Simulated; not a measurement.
# GdAlGe: which magnetic order is lowest

Wanted: the moments of GdAlGe and the energy of each order that was tried.

Main program and level: unnamed code; PBEsol with U = 6 eV on Gd f; plane-wave spin-polarised DFT, collinear, default PAW files, self-consistent single point.

## (1) Starting point

Symmetry: Cmcm, No. 63, orthorhombic system. Conventional cell: a = 4.049 Å, b = 10.574 Å, c = 5.790 Å, α = 90.00°, β = 90.00°, γ = 90.00°. Nearest to Gd lie 5 Ge at 2.98 to 3.11 Å and 4 Al at 3.19 Å. Al has 4 Ge at 2.72 Å and 2 Al at 2.89 Å and 4 Gd at 3.19 Å nearest. Nearest to Ge lie 4 Al at 2.72 Å and 5 Gd at 2.98 to 3.11 Å. Farther neighbours are not listed.

## (2) Start 1: ferro ++

The density is converged from the given moments; the state reached depends on that start.

All moments start parallel, the simplest order.

Contents of input.yaml:

```yaml
crystal:
  lattice:
    - [2.02471542, -5.28697936, 0.0]
    - [2.02471542, 5.28697936, 0.0]
    - [0.0, 0.0, 5.78967758]
  atoms:
    - { symbol: Gd, position: [0.68931233, 0.31068767, 0.75], spin: 7.0 }
    - { symbol: Gd, position: [0.31068767, 0.68931233, 0.25], spin: 7.0 }
    - { symbol: Al, position: [0.0, 0.0, 0.0] }
    - { symbol: Al, position: [0.0, 0.0, 0.5] }
    - { symbol: Ge, position: [0.39558462, 0.60441538, 0.75] }
    - { symbol: Ge, position: [0.60441538, 0.39558462, 0.25] }
magnetization:
  spin_polarized: true
kpoints:
  mp_grid: { grid: [10, 10, 6] }
hamiltonian:
  xc: pbesol
  hubbard:
    sites: [{ species: Gd, l: f, u_eff: 6.0 }]
    projectors: ortho-atomic
scf:
  occupations: { method: fermi_dirac, width: 0.1 }
  lower_state_search: "off"
checkpoint:
  write: ground.run
  compress: false
  write_wavefunctions: false
  write_every: 100000
```

The run is started by

```console
$ dft run input.yaml --threads 4 --pin off --max-ram 8192MiB --backend cpu --events-out ev --progress --plain --runs-dir out
```

Numbers of over 12 decimals in the logs are rounded to 6 here.

What it wrote:

```text
Engine: dft, x86_64-unknown-linux-gnu
Pseudopotentials: kind: paw
Pseudopotential: Gd, paw, valence charge 18, recommended cutoff 420 eV (normal), Gd.paw
Pseudopotential: Al, paw, valence charge 3, recommended cutoff 420 eV (normal), Al.paw
Pseudopotential: Ge, paw, valence charge 14, recommended cutoff 420 eV (normal), Ge.paw
Functional definition: PBEsol
  exchange = pbesol_x
  correlation = pbesol_c
Crystal: 6 atoms, lattice volume = 123.953 Å³
Basis set: ecut = 420 eV, 2441 PW (Γ)
Bands: 51, of which v1, the nominal top of the filled ones, is band 35 counted from 1 (34 counted from 0)
Symmetry: 8 space group operations
Space group: Cmcm (ITA 63), of the structure as read, at distance tolerance 5.0e-5 Å
Magnetic group: BNS 63.457 (UNI 555), of the structure as read, at distance tolerance 5.0e-5 Å
k-points: 124 of 600
Non-local potential: Gd, projectors of the file, l = 0: 3, l = 1: 2, l = 2: 2, l = 3: 3
Non-local potential: Al, projectors of the file, l = 0: 2, l = 1: 2, l = 2: 1
Non-local potential: Ge, projectors of the file, l = 0: 2, l = 1: 2, l = 2: 3, l = 3: 1
PAW form: soft (Blöchl's): semilocal exchange-correlation on the pseudo side does not see the compensation charge
PAW frozen core: Gd, regenerated for the run's functional, and the local potential with it (the file was generated under x = pbe(κ = 0.804, μ = 0.219515), c = pbe(β = 0.066725))
PAW frozen core: Al, regenerated for the run's functional, and the local potential with it (the file was generated under x = pbe(κ = 0.804, μ = 0.219515), c = pbe(β = 0.066725))
PAW frozen core: Ge, regenerated for the run's functional, and the local potential with it (the file was generated under x = pbe(κ = 0.804, μ = 0.219515), c = pbe(β = 0.066725))
PAW one-centre angular grid: Gd, 590 points (default); XC on 64 Gauss nodes
PAW one-centre angular grid: Al, 110 points (default); XC on 64 Gauss nodes
PAW one-centre angular grid: Ge, 590 points (default); XC on 64 Gauss nodes
Initial density: superposition of atomic densities (chi_scale 0.1, normalization cell, long waves kept (reshape's long-wave potential 0.00 eV rms))
Starting moments: Σ|m| = 14 μB on 2 of 6 sites
Initial wavefunctions: pseudopotential atomic-orbital guess
Functional: x = pbesol(κ = 0.804, μ = 0.123457), c = pbesol(β = 0.046)
SCF iter   1: F=—  HF=-28011.051987 eV  |F-HF|=—  |Δ(HF+E_count)|=         —  Δρ=2.14e-1 (↑1.81e-1 ↓2.14e-1)  dr2=4.28e0  dr2_m=4.38e1  M=14.991 μB ∫|m|=15.392 μB  β_m=1.00  ethr=3.10e-3  ⟨swp⟩=6.7  Hψ=49333  notcnv=0  defer=1
preconditioner: auto → Kerker (q_TF=auto, 2.480 Å⁻¹)  [metal: Δε(μ)=0.002 eV  Ē_g=15.252 eV  σ=0.100 eV  W_gap=0.01  n_scr=32 (ndim 8)  ℏωp=27.1 eV  f_vac=0.000  D(μ)=2.71/eV (n_scr^D=20)]
spin=Collinear: Kerker preconditioning applied to the charge; magnetization (m = ρ↑ − ρ↓) channel mixes plain (no charge-response kernel on spin).
SCF iter   2: F=—  HF=-28002.886140 eV  |F-HF|=—  |Δ(HF+E_count)|=    8.17e0  Δρ=2.88e-2 (↑1.49e-2 ↓2.88e-2)  dr2=2.14e0  dr2_m=2.22e-1  M=14.417 μB ∫|m|=14.907 μB  β_m=0.30  ethr=3.10e-3  ⟨swp⟩=2.3  Hψ=27244  notcnv=0  defer=218
SCF iter   3: F=—  HF=-28010.204869 eV  |F-HF|=—  |Δ(HF+E_count)|=    7.32e0  Δρ=1.49e-2 (↑1.49e-2 ↓1.33e-2)  dr2=1.22e-1  dr2_m=2.04e-1  M=14.319 μB ∫|m|=14.762 μB  β_m=0.30  ethr=3.06e-3  ⟨swp⟩=2.8  Hψ=26146  notcnv=0  defer=240
SCF iter   4: F=—  HF=-28013.170868 eV  |F-HF|=—  |Δ(HF+E_count)|=    2.97e0  Δρ=1.02e-2 (↑1.02e-2 ↓8.11e-3)  dr2=2.41e-2  dr2_m=9.11e-2  M=14.281 μB ∫|m|=14.694 μB  β_m=0.30  ethr=1.74e-4  ⟨swp⟩=3.0  Hψ=28202  notcnv=0  defer=204
SCF iter   5: F=—  HF=-28014.558303 eV  |F-HF|=—  |Δ(HF+E_count)|=    1.39e0  Δρ=7.01e-3 (↑7.01e-3 ↓4.94e-3)  dr2=1.15e-2  dr2_m=3.88e-2  M=14.261 μB ∫|m|=14.655 μB  β_m=0.30  ethr=3.45e-5  ⟨swp⟩=2.2  Hψ=24133  notcnv=0  defer=215
SCF iter   6: F=—  HF=-28015.230153 eV  |F-HF|=—  |Δ(HF+E_count)|=   6.72e-1  Δρ=3.76e-3 (↑3.74e-3 ↓3.76e-3)  dr2=2.43e-4  dr2_m=1.59e-2  M=14.250 μB ∫|m|=14.629 μB  β_m=0.30  ethr=1.65e-5  ⟨swp⟩=2.0  Hψ=23803  notcnv=0  defer=215
SCF iter   7: F=—  HF=-28015.562594 eV  |F-HF|=—  |Δ(HF+E_count)|=   3.32e-1  Δρ=2.81e-3 (↑2.81e-3 ↓2.37e-3)  dr2=3.78e-4  dr2_m=7.55e-3  M=14.240 μB ∫|m|=14.607 μB  β_m=0.30  ethr=3.47e-7  ⟨swp⟩=3.2  Hψ=27292  notcnv=0  defer=215
SCF iter   8: F=—  HF=-28015.729300 eV  |F-HF|=—  |Δ(HF+E_count)|=   1.67e-1  Δρ=1.85e-3 (↑1.85e-3 ↓1.59e-3)  dr2=1.42e-4  dr2_m=3.34e-3  M=14.232 μB ∫|m|=14.590 μB  β_m=0.30  ethr=3.47e-7  ⟨swp⟩=2.0  Hψ=23748  notcnv=0  defer=215
SCF iter   9: F=—  HF=-28015.812513 eV  |F-HF|=—  |Δ(HF+E_count)|=   8.32e-2  Δρ=1.20e-3 (↑1.05e-3 ↓1.20e-3)  dr2=6.30e-5  dr2_m=1.42e-3  M=14.226 μB ∫|m|=14.576 μB  β_m=0.30  ethr=2.02e-7  ⟨swp⟩=2.0  Hψ=23764  notcnv=0  defer=215
SCF iter  10: F=—  HF=-28015.853942 eV  |F-HF|=—  |Δ(HF+E_count)|=   4.14e-2  Δρ=8.16e-4 (↑7.61e-4 ↓8.16e-4)  dr2=1.59e-5  dr2_m=7.01e-4  M=14.222 μB ∫|m|=14.566 μB  β_m=0.30  ethr=9.01e-8  ⟨swp⟩=2.0  Hψ=24102  notcnv=0  defer=223
Mixer restart at iter 10: flushing history
spin-set hold released at iteration 10 (site moments contracting): the magnetisation degrees of freedom join the quasi-Newton model from the next iteration; the mixer history was flushed
SCF iter  11: F=—  HF=-28015.874679 eV  |F-HF|=—  |Δ(HF+E_count)|=   2.07e-2  Δρ=5.72e-4 (↑5.47e-4 ↓5.72e-4)  dr2=1.50e-5  dr2_m=3.52e-4  M=14.219 μB ∫|m|=14.558 μB  β_m=0.65  ethr=2.27e-8  ⟨swp⟩=2.6  Hψ=24810  notcnv=0  defer=226
SCF iter  12: F=—  HF=-28015.895500 eV  |F-HF|=—  |Δ(HF+E_count)|=   2.08e-2  Δρ=2.01e-4 (↑2.01e-4 ↓9.39e-5)  dr2=2.59e-5  dr2_m=2.33e-5  M=14.210 μB ∫|m|=14.535 μB  β_m=0.73  ethr=2.14e-8  ⟨swp⟩=3.1  Hψ=31121  notcnv=0  defer=233
SCF iter  13: F=—  HF=-28015.895507 eV  |F-HF|=—  |Δ(HF+E_count)|=   7.02e-6  Δρ=4.25e-5 (↑4.25e-5 ↓4.10e-5)  dr2=1.23e-6  dr2_m=1.74e-6  M=14.210 μB ∫|m|=14.533 μB  β_m=0.78  ethr=2.14e-8  ⟨swp⟩=2.0  Hψ=21092  notcnv=0  defer=240
SCF iter  14: F=—  HF=-28015.895508 eV  |F-HF|=—  |Δ(HF+E_count)|=   1.77e-6  Δρ=3.15e-5 (↑3.15e-5 ↓1.50e-5)  dr2=1.76e-6  dr2_m=3.62e-7  M=14.210 μB ∫|m|=14.532 μB  β_m=0.70  ethr=1.76e-9  ⟨swp⟩=2.0  Hψ=21352  notcnv=0  defer=240
SCF iter  15: F=—  HF=-28015.895508 eV  |F-HF|=—  |Δ(HF+E_count)|=   4.75e-7  Δρ=1.30e-5 (↑1.30e-5 ↓7.65e-6)  dr2=3.13e-7  dr2_m=7.38e-8  M=14.210 μB ∫|m|=14.532 μB  β_m=0.85  ethr=1.76e-9  ⟨swp⟩=2.0  Hψ=21102  notcnv=0  defer=240
iter 16 met the thresholds in force, and the SCF goes on: an eigenvalue changes by 0.76 meV, over its tolerance of 0.50 meV (output.eigenvalues, Limitations)
SCF iter  16: F=-28015.895508 eV  HF=-28015.895508 eV  |F-HF|=2.66e-8  |Δ(HF+E_count)|=   8.55e-8  Δρ=3.10e-6 (↑3.10e-6 ↓1.76e-6)  dr2=1.63e-8  dr2_m=4.71e-9  M=14.210 μB ∫|m|=14.531 μB  β_m=0.92  ethr=1.43e-10  ⟨swp⟩=3.0  Hψ=30714  notcnv=0
SCF iter  17: F=-28015.895508 eV  HF=-28015.895508 eV  |F-HF|=3.82e-9  |Δ(HF+E_count)|=   1.53e-9  Δρ=5.88e-7 (↑5.33e-7 ↓5.88e-7)  dr2=1.02e-9  dr2_m=4.63e-11  M=14.210 μB ∫|m|=14.531 μB  ethr=2.32e-11  ⟨swp⟩=1.0  Hψ=35120  notcnv=0
SCF 1 converged in 17 iterations: F = -28015.895508 eV  dr2 = 1.02e-9
  greatest PAW one-centre occupation: 0.998 electrons in one spin orbital (limit 2), on the Ge atom at site 5 (counted from 0), in its partial waves of l = 2
SCF converged after 17 iterations
an eigenvalue changed by more than its tolerance at an iteration that met the thresholds in force, so the SCF went on 1 time: the last check found none over its tolerance
Magnetization: 14.2097 μB (42.1048 up, 27.8952 down)
Absolute magnetization: 14.5293 μB (∫|ρ↑−ρ↓|, with the PAW one-centre terms)
Spin contamination: 0.0557 ħ² per cell (⟨S²⟩ above its minimum at these occupations)
Per-site moments (μB) at R_I (Å): [(7.060403, 1.227611), (7.060403, 1.227611), (-0.028751, 1.123144), (-0.028751, 1.123144), (-0.028610, 1.123144), (-0.028610, 1.123144)]
Free energy (F): -28015.895508 eV
Harris-Foulkes:  -28015.895508 eV  (|F-HF|=3.82e-9)
Internal energy: -28015.835989 eV  (E = F + TS)
E sigma→0 (E₀):  -28015.865748 eV
Entropy (-TS):   -0.059519 eV (-9.920 meV/atom)
Fermi energy:    11.952885 eV
--- Per-component energies (eV) ---
  E_band       = -268.525684
  E_kinetic    = 1084.304285
  E_local      = -9121.443967  (includes V_loc(G=0)·N_el)
  E_nonlocal   = 1433.759555
  E_hartree    = 3957.416389
  E_xc         = -697.389690
  E_vxc        = -699.597796  (∫ρ·V_xc dr)
  E_hubbard    = 0.184060  (on-site DFT+U / exact-exchange correction)
  E_vhub       = -41.728878  (the Hubbard potential's part of the band-sum identity)
  E_paw        = -17556.148401  (= ΣΔE_a)
  E_vpaw       = -838.649627  (= ΣTr[D̂ρ^β])
  E_aug_tail   = 0.000604  (compensation charges beyond the density's cutoff)
  E_ewald      = -7119.715315
  E_core_change = 3.196492  (= ΣΔE_core)
  E_smearing   = -0.059519  (= −TS)
  E_closure    = 0.000000  (closes the sum)
  Σ components = -28015.895508   (vs F -28015.895508, Δ=0.00e0)
Occupation matrices written to <dir>
```

Elapsed: 67 s, on 4 threads of Intel Xeon Platinum 8259CL at 2.50GHz (Skylake/Cascade Lake), shared host; peak memory 1.6 GiB; 3.9 min of CPU time.

Site moment by atom:

| atom | site moment (μB) |
| --- | --- |
| Gd1 | 7.06 |
| Gd2 | 7.06 |
| Al3 | -0.03 |
| Al4 | -0.03 |
| Ge5 | -0.03 |
| Ge6 | -0.03 |

The run ends ferromagnetic, with moments up to 7.06 μB.

## (3) Run 2 (antiferro +−)

Now an order with opposed moments, at the same cutoff and smearing.

Changes to input.yaml since step 2:

```diff
@@ -7,3 +7,3 @@
     - { symbol: Gd, position: [0.68931233, 0.31068767, 0.75], spin: 7.0 }
-    - { symbol: Gd, position: [0.31068767, 0.68931233, 0.25], spin: 7.0 }
+    - { symbol: Gd, position: [0.31068767, 0.68931233, 0.25], spin: -7.0 }
     - { symbol: Al, position: [0.0, 0.0, 0.0] }
```

What it wrote:

```text
[...]
Crystal: 6 atoms, lattice volume = 123.953 Å³
Basis set: ecut = 420 eV, 2441 PW (Γ)
Bands: 51, of which v1, the nominal top of the filled ones, is band 35 counted from 1 (34 counted from 0)
Symmetry: 4 space group operations
[...]
k-points: 124 of 600 (time reversal used)
[...]
Starting moments: Σ|m| = 14 μB on 2 of 6 sites
Starting magnetic order: antiferromagnet; an inversion exchanges its spin sublattices: spin-degenerate at every k-point
[...]
SCF iter   1: F=—  HF=-28011.333595 eV  |F-HF|=—  |Δ(HF+E_count)|=         —  Δρ=1.98e-1 (↑1.98e-1 ↓1.98e-1)  dr2=4.37e0  dr2_m=4.39e1  M=-0.000 μB ∫|m|=15.455 μB  β_m=1.00  ethr=3.10e-3  ⟨swp⟩=6.7  Hψ=50318  notcnv=0  defer=4
[...]
SCF iter  17: F=-28015.911303 eV  HF=-28015.911303 eV  |F-HF|=1.06e-8  |Δ(HF+E_count)|=   1.35e-7  Δρ=1.31e-6 (↑1.31e-6 ↓1.31e-6)  dr2=3.39e-9  dr2_m=8.33e-10  M=-0.000 μB ∫|m|=14.609 μB  ethr=7.60e-11  ⟨swp⟩=1.0  Hψ=34678  notcnv=0
SCF 1 converged in 17 iterations: F = -28015.911303 eV  dr2 = 3.39e-9
[...]
SCF converged after 17 iterations
[...]
Magnetization: -0.0000 μB (35.0000 up, 35.0000 down)
Absolute magnetization: 14.6102 μB (∫|ρ↑−ρ↓|, with the PAW one-centre terms)
[...]
Per-site moments (μB) at R_I (Å): [(7.088573, 1.227611), (-7.088573, 1.227611), (8.187767877453234e-10, 1.123144), (8.187767495929934e-10, 1.123144), (-0.00115825, 1.123144), (0.00115825, 1.123144)]
Free energy (F): -28015.911303 eV
[...]
Internal energy: -28015.853552 eV  (E = F + TS)
E sigma→0 (E₀):  -28015.882428 eV
Entropy (-TS):   -0.057751 eV (-9.625 meV/atom)
Fermi energy:    11.960546 eV
[...]
Occupation matrices written to <dir>
```

Elapsed: 1.9 min, on 4 threads; peak memory 1.6 GiB.

Site moment by atom:

| atom | site moment (μB) |
| --- | --- |
| Gd1 | 7.09 |
| Gd2 | -7.09 |
| Al3 | 0.00 |
| Al4 | 0.00 |
| Ge5 | 0.00 |
| Ge6 | 0.00 |

The run ends antiferromagnetic, with moments up to 7.09 μB, 2.63 meV an atom below the first run in free energy.

## (4) Start 3: antiferro q=(0,1/2,0) +−−+

Wavevectors q are in fractions of the reciprocal vectors of the first cell as typed.

The cell is doubled to 12 atoms to hold this order.

input.yaml, the sections that differ from step 3:

```yaml
crystal:
  lattice:
    - [2.02471542, -5.28697936, 0.0]
    - [4.04943084, 10.57395872, 0.0]
    - [0.0, 0.0, 5.78967758]
  atoms:
    - { symbol: Gd, position: [0.68931233, 0.155343835, 0.75], spin: 7.0 }
    - { symbol: Gd, position: [0.68931233, 0.655343835, 0.75], spin: -7.0 }
    - { symbol: Gd, position: [0.31068767, 0.344656165, 0.25], spin: -7.0 }
    - { symbol: Gd, position: [0.31068767, 0.844656165, 0.25], spin: 7.0 }
    - { symbol: Al, position: [0.0, 0.0, 0.0] }
    - { symbol: Al, position: [0.0, 0.5, 0.0] }
    - { symbol: Al, position: [0.0, 0.0, 0.5] }
    - { symbol: Al, position: [0.0, 0.5, 0.5] }
    - { symbol: Ge, position: [0.39558462, 0.30220769, 0.75] }
    - { symbol: Ge, position: [0.39558462, 0.80220769, 0.75] }
    - { symbol: Ge, position: [0.60441538, 0.19779231, 0.25] }
    - { symbol: Ge, position: [0.60441538, 0.69779231, 0.25] }
kpoints:
  mp_grid: { grid: [10, 5, 6] }
# magnetization, hamiltonian, scf, checkpoint: as in step 3
```

What it wrote:

```text
[...]
Crystal: 12 atoms, lattice volume = 247.905 Å³
Basis set: ecut = 420 eV, 4865 PW (Γ)
Bands: 101, of which v1, the nominal top of the filled ones, is band 70 counted from 1 (69 counted from 0)
Symmetry: 4 space group operations
[...]
k-points: 104 of 300
[...]
Starting moments: Σ|m| = 28 μB on 4 of 12 sites
[...]
Free energy (F): -56031.825371 eV
[...]
Internal energy: -56031.710740 eV  (E = F + TS)
E sigma→0 (E₀):  -56031.768055 eV
Entropy (-TS):   -0.114631 eV (-9.553 meV/atom)
Fermi energy:    11.955769 eV
[...]
Occupation matrices written to <dir>
[key lines of the parts left out:]
SCF converged after 17 iterations
Magnetization: 0.0000 μB (70.0000 up, 70.0000 down)
```

Elapsed: 2.4 min, on 4 threads; peak memory 4 GiB.

(Continued in part 2 of 2.)

[Logs and program files are shortened in this print: banners, set-up blocks, solver, clock and traceback lines can be left out without a mark of their own.]

[Logs are printed without paths, hosts, clocks, repeated set-up lines and the standing remarks that a program may print on its own settings, such as how far it seeks lower states.]

[Hosts, paths, dates, database ids (printed as entryN), source tags and the programs' standing remarks are cut or masked in the printed files.]

[Where a cell is said to come from a database of computed structures, the database is the Materials Project.]
